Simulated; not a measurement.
# Nb_C (0) in a 128-atom cell of C (Fd-3m), part 2 of 2

Aim: the structure, spin and electronic states of Nb_C in C (Fd-3m) with charge 0. The model is a cell of 128 host atoms with 1 C taken out and 1 Nb put in.

Plane-wave PAW DFT, PBEsol; relaxation and single points of a defect supercell.

So far: The starting structure; Geometry, PBEsol.

### Step 3. Levels and charges at this geometry

Level of this step: plane-wave PAW DFT, PBEsol; single point of a neutral defect supercell on the structure relaxed with PBEsol; PAW set soft_1.

Defect states can disperse in a cell of this size, so the energy is taken again at a 2×2×2 shifted mesh, on the relaxed structure. This run also reports how far each state near the gap is spread, and the spin density at the nuclei.

The sampling is now a 2×2×2 shifted mesh.

q0_M1.point/input.yaml

```yaml
crystal:
  checkpoint: "../q0_M1.relax.run"
  host: checkpoint
basis:
  ecutwfc: 420
  xc_grid: 2
hamiltonian:
  xc: pbesol
  pseudopotentials: { kind: paw, paw: { folder: soft_1 }, xc_functional: pbe }
kpoints:
  mp_grid: { grid: [2, 2, 2], shift: [0.5, 0.5, 0.5] }
magnetization:
  spin_polarized: true
  initial_magnetization: 1
  spin_locking: { lock_magnetization: hard }
scf:
  occupations: { method: fermi_dirac, width: 0.01 }
  max_iter: 60
output:
  forces: true
  eigenvalues: true
  charged_corrections:
    epsilon: 5.87
    static_epsilon: 5.87
    defect_position: [0.5, 0.5, 0.5]
  eigenstates: { localisation: true }
  populations: true
  efg: {}
checkpoint:
  read: "../q0_M1.relax.run"
  write: "../q0_M1.point.run"
  compress: false
  write_wavefunctions: false
  write_every: 100000
```

On the command line:

```console
$ dft run input.yaml --threads 4 --pin off --max-ram 15073MiB --backend cpu --events-out ev --progress --plain --runs-dir out
```

Numbers of over 12 decimals in the logs are rounded to 6 here.

What it wrote:

```text
[...]
crystal.checkpoint: the structure is that of <dir>, a `relax` run, at its step 8: its result, under pbesol at a charge of 0 e; 128 atoms read, 0 with a starting moment; crystal.structure_sha256 for this input is
Nb: output.efg is read without spin–orbit coupling, which moves field gradients at and beside such atoms by some per cent and up to a factor of two; PAW files take it under magnetization.noncollinear and magnetization.spin_orbit
[...]
Crystal: 128 atoms, lattice volume = 718.100 Å³
Basis set: ecut = 420 eV, 14163 PW (Γ), exchange–correlation on 144×144×144 points (8 copies of the dense FFT grid, shifted against one another)
Bands: 389, of which v1, the nominal top of the filled ones, is band 261 counted from 1 (260 counted from 0)
Symmetry: 1 space group operations
[...]
k-points: 4 of 8 (time reversal used)
[...]
Stability of the state it starts from, as read at its close in the collinear treatment: not read negative (Ritz values of 1 − χ₀K, real part plus size of imaginary part, from 0.97 to 1.7, by its mixing steps under no symmetry); [...]
Starting moments: Σ|m| = 1 μB on 128 of 128 sites; this step starts from the density that it was given
[...]
iter 1 solved again at ethr=1.41e-5 eV; its pass at ethr=3.10e-3 eV (dr2=7.34e-2 eV) is discarded
[...]
SCF iter   8: F=-35808.630203 eV  HF=-35808.630203 eV  |F-HF|=4.58e-10  |Δ(HF+E_count)|=   1.33e-8  Δρ=4.06e-7 (↑4.06e-7 ↓3.04e-7)  dr2=2.11e-9  dr2_m=2.19e-10  M=1.000 μB ∫|m|=1.088 μB  ethr=4.19e-12  ⟨swp⟩=3.0  Hψ=7313  notcnv=0
SCF 1 converged in 8 iterations: F = -35808.630203 eV  dr2 = 2.11e-9
[...]
SCF converged after 8 iterations
[...]
Magnetization: 1.0000 μB (261.0000 up, 260.0000 down)
Absolute magnetization: 1.0890 μB (∫|ρ↑−ρ↓|, with the PAW one-centre terms)
[...]
Per-site moments (μB) at R_I (Å): [(3.2444370743821222e-6, 0.634220), (-2.007401969524494e-5, 0.633867), (5.338191688321097e-5, 0.633431), [... 125 left out ...]
Free energy (F): -35808.630203 eV
[...]
Internal energy: -35808.627684 eV  (E = F + TS)
E sigma→0 (E₀):  -35808.628943 eV
Entropy (-TS):   -0.002520 eV (-0.020 meV/atom)
Fermi energy:    16.194644 (↑ 16.194644, ↓ 15.386900) eV
[...]
--- Forces (eV/Å), atoms counted from 1 ---
  atom   1  C      0.03285804     0.03129781     0.03303975
  atom   2  C     -0.03323016    -0.03003108    -0.03273217
  [... 51 atoms left out ...]
  atom  54  C     -0.32988348    -0.01681800     0.04633083
  atom  55  C      0.26441421    -0.08354021    -0.14928281
  [... 21 atoms left out ...]
  atom  77  C     -0.12775954     0.28241970    -0.12897786
  atom  78  C     -0.14125429    -0.52156550    -0.14045390
  [... 5 atoms left out ...]
  atom  84  C      0.04920553    -0.01625479    -0.32284515
  atom  85  Nb     0.36054514     0.36140969     0.35544133
  atom  86  C     -0.02646761    -0.23462930    -0.01730831
  atom  87  C      0.01970311    -0.00967146    -0.05939331
  [... 5 atoms left out ...]
  atom  93  C      0.15861435     0.07510470     0.15998664
  [... 21 atoms left out ...]
  atom 115  C     -0.14880371    -0.08440764     0.26265211
  [... 13 atoms left out ...]
  max |Σ_I F_I| component: 3.10e-5 eV/Å
--- PAW observables at the nuclei: V_zz in 10²¹ V/m², potentials from the cell's mean, atoms counted from 1 ---
  [... 106 lines on atoms farther from the defect left out ...]
  atom  54  C  V_zz =    -4.730011   η = 0.0439   by run symmetry: allowed
            electrostatic potential = -421.549267 V   contact ρ = 859.941160 e/Å³   contact ρ_s (e/Å³): all electrons -0.054072, valence -0.066778
  atom  55  C  V_zz =    -0.504392   η = 0.2462   by run symmetry: allowed
[...]
atom  77  C  V_zz =    -0.376187   η = 0.3720   by run symmetry: allowed
[...]
atom  78  C  V_zz =    -4.747062   η = 0.1459   by run symmetry: allowed
[...]
atom  84  C  V_zz =    -4.730228   η = 0.0424   by run symmetry: allowed
[...]
atom  85  Nb V_zz =    -4.765828   η = 0.7998   by run symmetry: allowed
[...]
atom  86  C  V_zz =    -4.494110   η = 0.0804   by run symmetry: allowed
[...]
atom  87  C  V_zz =    -0.558474   η = 0.2539   by run symmetry: allowed
[...]
atom  93  C  V_zz =    -0.306167   η = 0.0381   by run symmetry: allowed
[...]
atom 115  C  V_zz =    -0.505172   η = 0.2466   by run symmetry: allowed
[...]
--- Band table (eV; the first three rows and the last of 8) ---
[...]
[... further k-points left out ...]
--- Löwdin populations: 128 sites ---
  site symbol       q [e]    m [muB]
     0      C      3.9872     0.0000
     1      C      3.9877    -0.0000
  [... 51 atoms left out ...]
    53      C      4.1396    -0.0139
    54      C      3.9878     0.0061
  [... 21 atoms left out ...]
    76      C      3.9896     0.0082
    77      C      4.1439    -0.0123
  [... 5 atoms left out ...]
    83      C      4.1394    -0.0139
    84     Nb     12.2826     0.8307
    85      C      4.1656    -0.0138
    86      C      3.9872     0.0158
  [... 5 atoms left out ...]
    92      C      3.9857     0.0075
  [... 21 atoms left out ...]
   114      C      3.9878     0.0061
  [... 13 atoms left out ...]
  spilling = 0.003293 (of n_electrons = 521.000000)
```

It took 2.9 min on 4 threads of Intel Xeon 6975P-C (Granite Rapids), shared host; peak memory 5.7 GiB; 10 min of CPU time.

In the SCF lines HF is the Harris–Foulkes energy and dr2 the Hartree energy of the density residual, in eV; the loop may stop once dr2 is under the threshold and the program's other checks hold. Hψ counts applications of the Hamiltonian.

Under PBEsol at a 2×2×2 shifted mesh the largest force component on this structure is 0.52 eV/Å, so it isn't at rest in these settings.

States next to the filling edge at the first k-point, on the run's own zero (eigenstates.tsv). The participation number counts the atoms that a state is spread over, of 128; bands count from 0.

```
spin  band  energy (eV)  occupation  participation  largest share on  share
down   254       13.194        1.00           34.0               C78   0.10
down   255       13.318        1.00           43.0              Nb85   0.08
down   256       13.335        1.00           47.8              Nb85   0.08
down   257       13.792        1.00           15.2               C86   0.20
down   258       13.849        1.00           24.7              Nb85   0.14
down   259       13.881        1.00           22.3              Nb85   0.14
down   260       16.670        0.00            3.6              Nb85   0.52
down   261       16.871        0.00            3.8              Nb85   0.51
down   262       18.300        0.00           99.4              Nb85   0.04
down   263       18.325        0.00           97.5              Nb85   0.04
down   264       18.374        0.00           94.1              Nb85   0.04
  up   256       13.296        1.00           38.0              Nb85   0.10
  up   257       13.725        1.00           15.8               C86   0.19
  up   258       13.789        1.00           32.7              Nb85   0.12
  up   259       13.821        1.00           27.2              Nb85   0.13
  up   260       16.062        1.00            3.3              Nb85   0.54
  up   261       16.178        0.85            3.3              Nb85   0.54
  up   262       18.277        0.00           94.2              Nb85   0.04
  up   263       18.294        0.00           91.4              Nb85   0.04
  up   264       18.349        0.00           83.2              Nb85   0.05
  up   265       18.410        0.00          114.0               C78   0.02
  up   266       18.428        0.00          113.4              C115   0.02
```

Löwdin populations of the atoms near the centre, and their excess over far atoms of the same element, which can also hold differences between inequivalent host sites (the log counts sites from 0):

```
atom  distance from the centre (Å)  electrons  excess
Nb85                          0.09     12.283       -
 C86                          1.83      4.166   0.178
 C78                          1.88      4.144   0.156
 C54                          1.91      4.140   0.152
 C84                          1.91      4.139   0.152
 C93                          2.54      3.986  -0.002
 C77                          2.55      3.990   0.002
 C55                          2.56      3.988   0.000
```

The largest moments in the atoms' spheres: Nb85 0.32, C83 0.01, C53 0.01, C87 0.01, C117 0.01, C61 0.01 μB.

Contact couplings A = (2/3) μ0 ge μB gN μN ρs / (2S h), for each element's most abundant magnetic isotope:

```
atom  isotope  distance from the centre (Å)  contact spin density (e/Å³)  A (MHz)
Nb85     93Nb                          0.09                       -0.804   -130.7
 C83      13C                          2.59                        0.217     36.1
 C53      13C                          2.59                        0.216     36.0
 C87      13C                          2.57                        0.207     34.5
C117      13C                          2.57                        0.206     34.3
 C61      13C                          2.59                        0.184     30.6
 C91      13C                          2.59                        0.183     30.4
C109      13C                          2.58                        0.170     28.4
 C79      13C                          2.58                        0.169     28.2
 C93      13C                          2.54                       0.0961     16.0
```

### Step 4. Summary of results

| Property | Result |
| --- | --- |
| charge | 0 |
| total moment | 1.00 μB, locked in the input |
| energy gained in the first finished relaxation of this state as set up | 24.50 eV, from the randomly displaced start |
| largest displacement from the ideal sites | 0.37 Å |
| neighbours of Nb85 | C 1.87, C 1.87, C 1.88, C 1.91, C 2.49, C 2.51, C 2.51, C 2.57, C 2.57, C 2.57, C 2.57 Å |
| move of Nb85 off its site | 0.09 Å |
| states at the filling edge | filled in part |

What this shows: At charge 0 the cell relaxes by 24.50 eV from its start (a figure that depends in part on that start) in its first finished relaxation; after the last one (PBEsol) atoms stand up to 0.37 Å from the ideal sites. place-levels (PBEsol) holds charge 0 at 1 μB, and puts (+1/0) at 2.05 eV and (0/−1) at 3.05 eV above the valence top, with a gap of 4.02 eV. The energy fell by 24.499 eV from the randomly displaced start; against the sites as typed, C84 ends farthest off, by 0.37 Å, once the mean shift is taken out. Under PBEsol at a 2×2×2 shifted mesh, some levels at the filling edge are filled in part, under a smearing of 0.01 eV. Limits: PBEsol makes the gap too small and tends to spread out bound carriers; force components of up to 0.52 eV/Å remain in a run at the final settings.

[Logs are printed without paths, hosts, clocks, repeated set-up lines and the standing remarks that a program may print on its own settings, such as how far it seeks lower states.]

[Hosts, paths, dates, database ids (printed as entryN), source tags and the programs' standing remarks are cut or masked in the printed files.]

[A defect's name tells the site on which it was built; relaxed atoms can leave that site.]

[For some hosts the program warned that the k-mesh of the response run may be too coarse for force constants and the static dielectric constant; such warnings are not shown here.]
